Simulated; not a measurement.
# How well the gap of CsPbBr3 (Pm-3m) can be computed, part 2 of 3

The study climbs from cheap functionals to G0W0 on CsPbBr3 (Pm-3m) and then asks what each convergence step is worth.

Density functionals, hybrids, G0W0, plane waves, PAW. Known limits of the many-body steps: not at the basis limit; no spin-orbit coupling; coarse k mesh.

So far. Step 5 (PBE+SOC): The gap by band count is 0.31 eV. The coupling has all but closed it or inverted the bands, so the difference from PBE may be no measure of the shift. Step 6 (r2SCAN): The gap stands +0.37 eV against PBE.

In doubt: the program warns that the response may not be converged on this k-mesh (step 10), which bears on dielectric and field responses.

### 7. HSE06

The screened hybrid is the usual rung above semilocal functionals: a quarter of exact exchange, cut off beyond a few ångström.

This step: DFT, HSE06, plane waves, PAW; PAW set soft_1.

input.yaml reads:

```yaml
crystal:
  lattice:
    - [5.87, 0.0, 0.0]
    - [0.0, 5.87, 0.0]
    - [0.0, 0.0, 5.87]
  atoms:
    - { symbol: Cs, position: [0.0, 0.0, 0.0] }
    - { symbol: Pb, position: [0.5, 0.5, 0.5] }
    - { symbol: Br, position: [0.0, 0.5, 0.5] }
    - { symbol: Br, position: [0.5, 0.0, 0.5] }
    - { symbol: Br, position: [0.5, 0.5, 0.0] }
kpoints:
  mp_grid: { grid: [4, 4, 4] }
  band_path:
    path: [[0.0, 0.0, 0.0], [0.0, 0.5, 0.0], [0.5, 0.5, 0.0], [0.5, 0.5, 0.5]]
    npoints: 1
hamiltonian:
  xc: hse06
  pseudopotentials: { kind: paw, paw: { folder: soft_1 } }
scf:
  occupations: { method: fixed }
  n_extra_bands: 5
output:
  eigenvalues: true
```

Run with:

```bash
dft run input.yaml --threads 2 --pin off --max-ram 73728MiB --backend cuda --events-out ev --progress --plain --runs-dir out --devices 1 --max-vram 13GiB
```

Numbers of over 12 decimals in the logs are rounded to 6 here.

What it wrote:

```text
[...]
GPUs: using 1 of 1 available (devices: 1).
[...]
davidson cushion auto → on  (no smearing: the cushion is to keep the highest requested band from converging to the state above it; pin scf.eigensolver.cushion to override)
[...]
GPU FFT provider: cuFFT
GPU libraries: cuBLAS 13.8.2, cuFFT 12.4.0, cuSOLVER 12.3.4
Crystal: 5 atoms, lattice volume = 202.262 Å³
Basis set: ecut = 420 eV, 3911 PW (Γ)
[...]
E sigma→0 (E₀):  -25950.033843 eV
Fermi energy:    3.513682 eV
[...]
--- Band table (eV; the first three rows and the last of 10) ---
  k-point 0: bands = [... 18 lower, 0.8274, 0.9777, 0.9777, 0.9777, 7.1665, 8.2634, 8.2634, 9.0559, ... 1 higher]
  k-point 1: bands = [... 18 lower, 0.7636, 0.9108, 0.9108, 1.0737, 7.7506, 8.5516, 8.6897, 8.7293, ... 1 higher]
  k-point 2: bands = [... 18 lower, 0.7022, 0.8564, 0.8564, 1.8274, 6.7213, 8.6570, 9.2413, 9.3404, ... 1 higher]
  k-point 9: bands = [... 18 lower, 1.3573, 1.3573, 1.3573, 3.5137, 5.6285, 5.6285, 5.6285, 8.6941, ... 1 higher]
[key lines of the parts left out:]
Free energy (F): -25950.033843 eV
```

Run time: 20 s. Hardware: 1 × NVIDIA H100 80GB HBM3 (shared by 6 runs) with 2 threads of AMD EPYC 7R13 (Zen 3), shared host; peak memory 1.3 GiB.

This step gave:

| Quantity | Value |
| --- | --- |
| gap | 2.115 eV |
| valence top at | R |
| conduction bottom at | R |
| least direct gap | 2.115 eV |

The gap stands +0.58 eV against PBE.

### 8. PBE0

PBE0 keeps its quarter of exact exchange at all distances, which suits crystals with ε∞ near 4 best.

This step: DFT, PBE0, plane waves, PAW; PAW set soft_1.

input.yaml: that of step 7 with these lines changed.

```diff
@@ -17,3 +17,3 @@
 hamiltonian:
-  xc: hse06
+  xc: pbe0
   pseudopotentials: { kind: paw, paw: { folder: soft_1 } }
```

What it wrote:

```text
[...]
GPUs: using 1 of 1 available (devices: 1).
[...]
GPU FFT provider: cuFFT
GPU libraries: cuBLAS 13.8.2, cuFFT 12.4.0, cuSOLVER 12.3.4
Crystal: 5 atoms, lattice volume = 202.262 Å³
Basis set: ecut = 420 eV, 3911 PW (Γ)
Bands: 27, of which v1, the nominal top of the filled ones, is band 22 counted from 1 (21 counted from 0)
Symmetry: 48 space group operations
[...]
k-points: 10 of 64
[...]
E sigma→0 (E₀):  -25945.732912 eV
Fermi energy:    3.202733 eV
[...]
--- Band table (eV; the first three rows and the last of 10) ---
  k-point 0: bands = [... 18 lower, 0.4353, 0.5893, 0.5893, 0.5893, 7.5009, 8.6141, 8.6141, 9.4088, ... 1 higher]
  k-point 1: bands = [... 18 lower, 0.3689, 0.5204, 0.5204, 0.6946, 8.0927, 8.9077, 9.0463, 9.0860, ... 1 higher]
  k-point 2: bands = [... 18 lower, 0.3050, 0.4642, 0.4642, 1.4745, 7.0526, 9.0137, 9.5867, 9.7053, ... 1 higher]
  k-point 9: bands = [... 18 lower, 0.9767, 0.9767, 0.9767, 3.2027, 5.9391, 5.9391, 5.9391, 9.0440, ... 1 higher]
[key lines of the parts left out:]
Free energy (F): -25945.732912 eV
```

Elapsed: 16 s, on 1 × NVIDIA H100 80GB HBM3 (shared by 6 runs) with 2 threads; peak memory 1.3 GiB; 21 s of CPU time.

This step gave:

```
gap                  : 2.736 eV
valence top at       : R
conduction bottom at : R
least direct gap     : 2.736 eV
```

The gap stands +1.20 eV against PBE.

### 9. DDH-PBE0

Here the share of exact exchange is set once to one over ε∞ of the semilocal ground state, the screening that GW applies at long range.

This step: DFT, dielectric-dependent PBE0 (fraction 1/eps_inf of PBE), plane waves, PAW; PAW set soft_1.

input.yaml: that of step 8 with these lines changed.

```diff
@@ -11,2 +11,3 @@
     - { symbol: Br, position: [0.5, 0.5, 0.0] }
+  host: atoms
 kpoints:
@@ -17,3 +18,6 @@
 hamiltonian:
-  xc: pbe0
+  xc:
+    exchange: pbe
+    correlation: pbe
+    exx: { coeff: inverse_dielectric }
   pseudopotentials: { kind: paw, paw: { folder: soft_1 } }
@@ -24 +28,5 @@
   eigenvalues: true
+  write_density: true
+  write_potential: true
+  elf: true
+  volumetric_format: npy
```

What it wrote:

```text
[...]
the fraction of exact exchange is that of a crystal of Cs1Pb1Br3
GPUs: using 1 of 1 available (devices: 1).
[...]
a weight of exact exchange comes from the crystal, and the text's number only plans the run
Solving k-mesh 2×2×2 for the fraction of exact exchange
[...]
E sigma→0 (E₀):  -25944.160955 eV
Fermi energy:    3.312724 eV
[...]
--- Band table (eV; the first three rows and the last of 10) ---
  k-point 0: bands = [... 18 lower, 0.6362, 0.7850, 0.7850, 0.7850, 7.4025, 8.5130, 8.5130, 9.3017, ... 1 higher]
  k-point 1: bands = [... 18 lower, 0.5697, 0.7174, 0.7174, 0.8777, 7.9910, 8.7943, 8.9387, 8.9809, ... 1 higher]
  k-point 2: bands = [... 18 lower, 0.5059, 0.6623, 0.6623, 1.6289, 6.9566, 8.9055, 9.4850, 9.5940, ... 1 higher]
  k-point 9: bands = [... 18 lower, 1.1699, 1.1699, 1.1699, 3.3127, 5.8537, 5.8537, 5.8537, 8.9384, ... 1 higher]
[key lines of the parts left out:]
Free energy (F): -25944.160955 eV
```

Elapsed: 4.5 min, on 1 × NVIDIA H100 80GB HBM3 (shared by 6 runs) with 2 threads; peak memory 7.1 GiB; 7.5 min of CPU time.

This step gave:

- gap: 2.541 eV
- valence top at: R
- conduction bottom at: R
- least direct gap: 2.541 eV
- exact-exchange fraction: 0.2109

The gap stands +1.01 eV against PBE; the share of exchange is 0.211, one over an ε∞ of 4.7.

### 10. Dielectric tensor

ε∞ sets how strongly the crystal screens. Perturbation theory gives it with local fields and without a sum over empty bands.

This step: dielectric response by perturbation theory, PBE, plane waves, PAW; PAW set soft_1.

input.yaml reads:

```yaml
crystal:
  lattice:
    - [5.87, 0.0, 0.0]
    - [0.0, 5.87, 0.0]
    - [0.0, 0.0, 5.87]
  atoms:
    - { symbol: Cs, position: [0.0, 0.0, 0.0] }
    - { symbol: Pb, position: [0.5, 0.5, 0.5] }
    - { symbol: Br, position: [0.0, 0.5, 0.5] }
    - { symbol: Br, position: [0.5, 0.0, 0.5] }
    - { symbol: Br, position: [0.5, 0.5, 0.0] }
kpoints:
  mp_grid: { grid: [4, 4, 4] }
hamiltonian:
  xc: pbe
  pseudopotentials: { kind: paw, paw: { folder: soft_1 } }
scf:
  occupations: { method: fixed }
dielectric: {}
```

What it wrote:

```text
GPUs: using 1 of 1 available (devices: 1).
[...]
GPU FFT provider: cuFFT
GPU libraries: cuBLAS 13.8.2, cuFFT 12.4.0, cuSOLVER 12.3.4
Crystal: 5 atoms, lattice volume = 202.262 Å³
Basis set: ecut = 420 eV, 3911 PW (Γ), exchange–correlation on 80×80×80 points (8 copies of the dense FFT grid, shifted against one another)
Bands: 27, of which v1, the nominal top of the filled ones, is band 22 counted from 1 (21 counted from 0)
Symmetry: 48 space group operations
k-points: 18 of 64 (irreducible under 8 space group operations, time reversal used)
[...]
GPU buffer pool allocated for 64000 grid points (all kernels)
[...]
SCF iter   1: F=—  HF=-25936.774292 eV  |F-HF|=—  |Δ(HF+E_count)|=         —  Δρ=1.93e-2  dr2=1.96e0  ethr=3.10e-3  ⟨swp⟩=4.9  Hψ=2044  notcnv=0  defer=31
[...]
SCF iter  10: F=-25935.787008 eV  HF=-25935.787008 eV  |F-HF|=7.28e-11  |Δ(HF+E_count)|=   1.33e-9  Δρ=6.49e-8  dr2=1.54e-11  ethr=1.00e-12  ⟨swp⟩=11.7  Hψ=2443  notcnv=0
SCF 1 converged in 10 iterations: F = -25935.787008 eV  dr2 = 1.54e-11
[...]
the response reads at least the filled bands of the reference SCF and the lowest empty band at each k-point, and that SCF's band table does not vouch for those bands. The notice of the band table in this run's record says why
[...]
SCF converged after 10 iterations
Free energy (F): -25935.787008 eV
[...]
Internal energy: -25935.787008 eV  (E = F + TS)
E sigma→0 (E₀):  -25935.787008 eV
Fermi energy:    3.886504 eV
[...]
--- Band table (eV; the first three rows and the last of 18) ---
  k-point 0: bands = [... 18 lower, 1.7050, 1.8245, 1.8245, 1.8245, 6.8791, 7.9670, 7.9670, 8.7219, ... 1 higher]
  k-point 1: bands = [... 18 lower, 1.6387, 1.7647, 1.7647, 1.8530, 7.4479, 8.1841, 8.3650, 8.4112, ... 1 higher]
  k-point 2: bands = [... 18 lower, 1.5756, 1.7159, 1.7159, 2.4428, 6.4601, 8.3225, 8.9372, 8.9881, ... 1 higher]
  k-point 17: bands = [... 18 lower, 2.1938, 2.1938, 2.1938, 3.8865, 5.4185, 5.4185, 5.4185, 8.3718, ... 1 higher]
--- Dielectric response (ions clamped): 3 representative field directions + reference, inside a basis on a mesh of 512 k-points (Σ response iterations 15) ---
  ε∞ (high-frequency dielectric tensor):
        4.704966     0.000000     0.000000
        0.000000     4.704966     0.000000
        0.000000     0.000000     4.704966
  Born effective charges Z* (e; rows j = field, columns β = displacement):
    site 0:
         1.33355   -0.00000   -0.00000
         0.00000    1.33355    0.00000
        -0.00000    0.00000    1.33355
    site 1:
         4.28090    0.00000    0.00000
        -0.00000    4.28090    0.00000
[...]
site 2:
[...]
site 3:
[...]
-0.00000    0.00000   -0.73594
    site 4:
        -0.73594   -0.00000   -0.00000
         0.00000   -0.73594    0.00000
        -0.00000    0.00000   -4.14256
  Z* charge neutrality: 1.130e-2 e pre-enforcement
  solved inside a basis spanned on kpoints, on 8×8×8 k-points transformed towards the longest dipole, which do not settle them: ε∞ is read to err by 4.9e-2, Z* by 1.5e-1 e (field_mesh: kpoints solves on kpoints); Z* is corrected for what the basis lacks
```

It took 27 s on 1 × NVIDIA H100 80GB HBM3 (shared by 6 runs) with 2 threads; peak memory 1.5 GiB; 26 s of CPU time.

Numbers from this step:

```
stated error of ε∞ : 0.049
```

One over ε∞ averages 0.21, somewhat under the quarter of exact exchange in PBE0.

High-frequency dielectric tensor:

```
4.70 0.00 0.00
0.00 4.70 0.00
0.00 0.00 4.70
```

### 11. G0W0, 4×4×4 mesh, 167 empty bands, screening to 51 eV, PAW set soft_1 files

G0W0 replaces the xc potential by the self-energy, built once from these orbitals. Only a window of levels is corrected, while the sums run over the empty bands that the input names. This step takes PAW set soft_1 files.

This step: G0W0 on PBE, plane waves, PAW; PAW set soft_1.

input.yaml: that of step 10 with these lines changed.

```diff
@@ -18,2 +18,7 @@
   occupations: { method: fixed }
-dielectric: {}
+gw:
+  n_empty_bands: 167
+  ecut_chi: 51
+  qp_bands: [v2, c2]
+  qp_kpoints: band_edges
+  screening: { model: contour_deformation }
```

What it wrote:

```text
GPUs: using 1 of 1 available (devices: 1).
[...]
GPU FFT provider: cuFFT
GPU libraries: cuBLAS 13.8.2, cuFFT 12.4.0, cuSOLVER 12.3.4
Crystal: 5 atoms, lattice volume = 202.262 Å³
Basis set: ecut = 420 eV, 3911 PW (Γ)
Bands: 27, of which v1, the nominal top of the filled ones, is band 22 counted from 1 (21 counted from 0)
Symmetry: 48 space group operations
[...]
k-points: 10 of 64
[...]
5    24      5.9717    -8.9372    -3.0087   -12.6358  0.7861     6.6732     6.6616  root
[...]
9    21      2.1938   -19.5708     3.0128   -15.7737  0.7483     1.3903     1.4095  root
     9    22      3.8865   -19.1972     1.2890   -17.7611  0.7801     3.7391     3.7395  root
     9    23      5.4185    -8.1334    -2.9610   -11.6993  0.7930     6.0315     6.0234  root
     9    24      5.4185    -8.1334    -2.9610   -11.6993  0.7930     6.0315     6.0234  root
[key lines of the parts left out:]
SCF converged after 8 iterations
Free energy (F): -25935.787092 eV
Fermi energy:    3.886537 eV
```

Elapsed: 8.9 s, on 1 × NVIDIA H100 80GB HBM3 (shared by 6 runs) with 2 threads; peak memory 1.3 GiB.

Numbers from this step:

| Quantity | Value |
| --- | --- |
| bands summed | 189 |
| RPA ε∞ on this mesh (eigenvalues) | 5.728, 5.728, 5.728 |
| plane waves in the screening matrix | 171 |
| G0W0 gap on the mesh | 2.284 eV |
| k of the valence top | -0.5, -0.5, -0.5 |
| k of the conduction bottom | -0.5, -0.5, -0.5 |
| starting gap on the mesh | 1.532 eV |
| least direct G0W0 gap on the computed points | 2.284 eV |

The gap on the mesh goes from 1.53 eV to 2.28 eV, a correction of +0.75 eV. Between the two edge states, bare exchange in place of the xc potential would open the gap by 5.00 eV, and correlation takes back 4.25 eV.

### 12. G0W0, 4×4×4 mesh, 473 empty bands, screening to 102 eV, PAW set soft_1 files

Another rung: the empty bands reach about as high as the screening cutoff, so the two stay in balance.

input.yaml: that of step 11 with these lines changed.

```diff
@@ -19,4 +19,4 @@
 gw:
-  n_empty_bands: 167
-  ecut_chi: 51
+  n_empty_bands: 473
+  ecut_chi: 102
   qp_bands: [v2, c2]
```

What it wrote:

```text
GPUs: using 1 of 1 available (devices: 1).
[...]
GPU FFT provider: cuFFT
GPU libraries: cuBLAS 13.8.2, cuFFT 12.4.0, cuSOLVER 12.3.4
Crystal: 5 atoms, lattice volume = 202.262 Å³
Basis set: ecut = 420 eV, 3911 PW (Γ)
Bands: 27, of which v1, the nominal top of the filled ones, is band 22 counted from 1 (21 counted from 0)
Symmetry: 48 space group operations
[...]
k-points: 10 of 64
[...]
8    23      5.7008    -8.6212    -3.2387   -12.2346  0.7875     6.0783     6.0754  root
     8    24      5.7008    -8.6212    -3.2387   -12.2346  0.7875     6.0783     6.0754  root
     9    21      2.1938   -19.5708     2.7046   -15.7737  0.7428     1.0591     1.1013  root
     9    22      3.8865   -19.1972     0.8581   -17.7611  0.7739     3.3017     3.3086  root
     9    23      5.4185    -8.1334    -3.2143   -11.6993  0.7913     5.7726     5.7701  root
     9    24      5.4185    -8.1334    -3.2143   -11.6993  0.7913     5.7726     5.7701  root
[key lines of the parts left out:]
SCF converged after 8 iterations
Free energy (F): -25935.787092 eV
Fermi energy:    3.886537 eV
```

Elapsed: 12 s, on 1 × NVIDIA H100 80GB HBM3 (shared by 6 runs) with 2 threads; peak memory 1.9 GiB; 13 s of CPU time.

This step gave:

```
bands summed                                 : 495
RPA ε∞ on this mesh (eigenvalues)            : 5.700, 5.700, 5.700
plane waves in the screening matrix          : 461
G0W0 gap on the mesh                         : 2.461 eV
k of the valence top                         : -0.5, -0.5, -0.5
k of the conduction bottom                   : -0.5, -0.5, -0.5
starting gap on the mesh                     : 1.532 eV
least direct G0W0 gap on the computed points : 2.461 eV
```

Against the run with 4×4×4 mesh, 167 empty bands, screening to 51 eV, PAW set soft_1 files, the gap moves by +0.18 eV.

### 13. G0W0, 4×4×4 mesh, 1018 empty bands, screening to 170 eV, PAW set soft_1 files

input.yaml: that of step 12 with these lines changed.

```diff
@@ -19,4 +19,4 @@
 gw:
-  n_empty_bands: 473
-  ecut_chi: 102
+  n_empty_bands: 1018
+  ecut_chi: 170.0
   qp_bands: [v2, c2]
```

What it wrote:

```text
GPUs: using 1 of 1 available (devices: 1).
[...]
GPU FFT provider: cuFFT
GPU libraries: cuBLAS 13.8.2, cuFFT 12.4.0, cuSOLVER 12.3.4
Crystal: 5 atoms, lattice volume = 202.262 Å³
Basis set: ecut = 420 eV, 3911 PW (Γ)
Bands: 27, of which v1, the nominal top of the filled ones, is band 22 counted from 1 (21 counted from 0)
Symmetry: 48 space group operations
[...]
k-points: 10 of 64
[...]
GPU buffer pool allocated for 64000 grid points (all kernels)
[...]
SCF iter   1: F=—  HF=-25936.774686 eV  |F-HF|=—  |Δ(HF+E_count)|=         —  Δρ=1.93e-2  dr2=1.96e0  ethr=3.10e-3  ⟨swp⟩=4.9  Hψ=1134  notcnv=0  defer=15
[...]
SCF iter   8: F=-25935.787092 eV  HF=-25935.787092 eV  |F-HF|=1.23e-8  |Δ(HF+E_count)|=   1.17e-7  Δρ=2.28e-6  dr2=1.30e-8  ethr=2.27e-10  ⟨swp⟩=11.5  Hψ=1234  notcnv=0
SCF 1 converged in 8 iterations: F = -25935.787092 eV  dr2 = 1.30e-8
[...]
G₀W₀ screening: q 1/10
[... further progress lines ...]
SCF converged after 8 iterations
Free energy (F): -25935.787092 eV
[...]
Internal energy: -25935.787092 eV  (E = F + TS)
E sigma→0 (E₀):  -25935.787092 eV
Fermi energy:    3.886537 eV
[...]
--- Band table (eV; the first three rows and the last of 10) ---
  k-point 0: bands = [... 18 lower, 1.7050, 1.8245, 1.8245, 1.8245, 6.8793, 7.9672, 7.9672, 8.7218, ... 1 higher]
  k-point 1: bands = [... 18 lower, 1.6387, 1.7647, 1.7647, 1.8530, 7.4480, 8.1841, 8.3651, 8.4114, ... 1 higher]
  k-point 2: bands = [... 18 lower, 1.5756, 1.7159, 1.7159, 2.4428, 6.4601, 8.3226, 8.9374, 8.9883, ... 1 higher]
  k-point 9: bands = [... 18 lower, 2.1938, 2.1938, 2.1938, 3.8865, 5.4185, 5.4185, 5.4185, 8.3717, ... 1 higher]
[...]
0    21      1.8245   -19.2642     2.5738   -15.4344  0.7373     0.5032     0.5686  root
     0    22      1.8245   -19.2642     2.5738   -15.4344  0.7373     0.5032     0.5686  root
     0    23      6.8793    -3.7386    -3.3105    -7.2304  0.8195     7.0613     7.0606  root
     0    24      7.9672    -3.4010    -3.3206    -7.0383  0.8178     8.2859     8.2839  root
     8    21      2.1878   -19.5517     2.5229   -15.7526  0.7416     0.8453     0.9116  root
     8    22      3.3205   -18.9798     0.8435   -17.2148  0.7669     2.3771     2.3991  root
     8    23      5.7008    -8.6212    -3.3632   -12.2346  0.7869     5.9522     5.9510  root
     8    24      5.7008    -8.6212    -3.3632   -12.2346  0.7869     5.9522     5.9510  root
     9    21      2.1938   -19.5708     2.5211   -15.7737  0.7417     0.8515     0.9178  root
     9    22      3.8865   -19.1972     0.5510   -17.7611  0.7719     2.9829     3.0015  root
     9    23      5.4185    -8.1334    -3.3277   -11.6993  0.7909     5.6578     5.6567  root
     9    24      5.4185    -8.1334    -3.3277   -11.6993  0.7909     5.6578     5.6567  root
```

Run time: 30 s. Hardware: 1 × NVIDIA H100 80GB HBM3 (shared by 6 runs) with 2 threads; peak memory 3.8 GiB; 43 s of CPU time.

Numbers from this step:

```
bands summed                                 : 1040
RPA ε∞ on this mesh (eigenvalues)            : 5.695, 5.695, 5.695
plane waves in the screening matrix          : 1021
q-points in the mesh                         : 64
G0W0 gap on the mesh                         : 2.655 eV
k of the valence top                         : -0.5, -0.5, -0.5
k of the conduction bottom                   : -0.5, -0.5, -0.5
starting gap on the mesh                     : 1.532 eV
Z at the valence top                         : 0.7719
Z at the conduction bottom                   : 0.7909
least direct G0W0 gap on the computed points : 2.655 eV
```

Against the run with 4×4×4 mesh, 473 empty bands, screening to 102 eV, PAW set soft_1 files, the gap moves by +0.19 eV.

Limits: finite bands, cutoff and mesh; no spin-orbit coupling. v1 is the top filled band, c1 the lowest empty one. Levels before and after the correction, in eV, zero at the valence-band top of each column:

```tsv
	conduction bottom	valence top
Kohn-Sham	1.53	0.00
G0W0	2.66	0.00
```

```tsv
	level	occupation	energy (eV)
Kohn-Sham	(-0.5 -0.5 -0.5) v2	2	-1.693
Kohn-Sham	(-0.5 -0.5 -0.5) v1	2	0.000
Kohn-Sham	(-0.5 -0.5 -0.5) c1-c2	0	1.532
G0W0	(-0.5 -0.5 -0.5) v2	2	-2.084
G0W0	(-0.5 -0.5 -0.5) v1	2	0.000
G0W0	(-0.5 -0.5 -0.5) c1-c2	0	2.655
```

How the two edges are built up, in eV (the quasiparticle level is the starting level plus Σx plus Σc less Vxc):

```tsv
run	edge	start	Σx	Σc	Vxc	Z	QP
189 bands	valence top	3.89	-19.20	1.29	-17.76	0.78	3.74
189 bands	conduction bottom	5.42	-8.13	-2.96	-11.70	0.79	6.02
495 bands	valence top	3.89	-19.20	0.86	-17.76	0.77	3.31
495 bands	conduction bottom	5.42	-8.13	-3.21	-11.70	0.79	5.77
1040 bands	valence top	3.89	-19.20	0.55	-17.76	0.77	3.00
1040 bands	conduction bottom	5.42	-8.13	-3.33	-11.70	0.79	5.66
```

[end of part 2 of 3]

[Paths, hosts, dates, memory and timing lines, banners, echoed tables and standing remarks are left out of the program output.]

[Logs are printed without paths, hosts, clocks, repeated set-up lines and the standing remarks that a program may print on its own settings, such as how far it seeks lower states.]

[Runs of the session that timed out or met a known fault of the program may be left out.]

[Cells called generated may have been cut or substituted from an entry of the Crystallography Open Database or the Materials Project.]

[Hosts, paths, dates, database ids (printed as entryN), source tags and the programs' standing remarks are cut or masked in the printed files.]
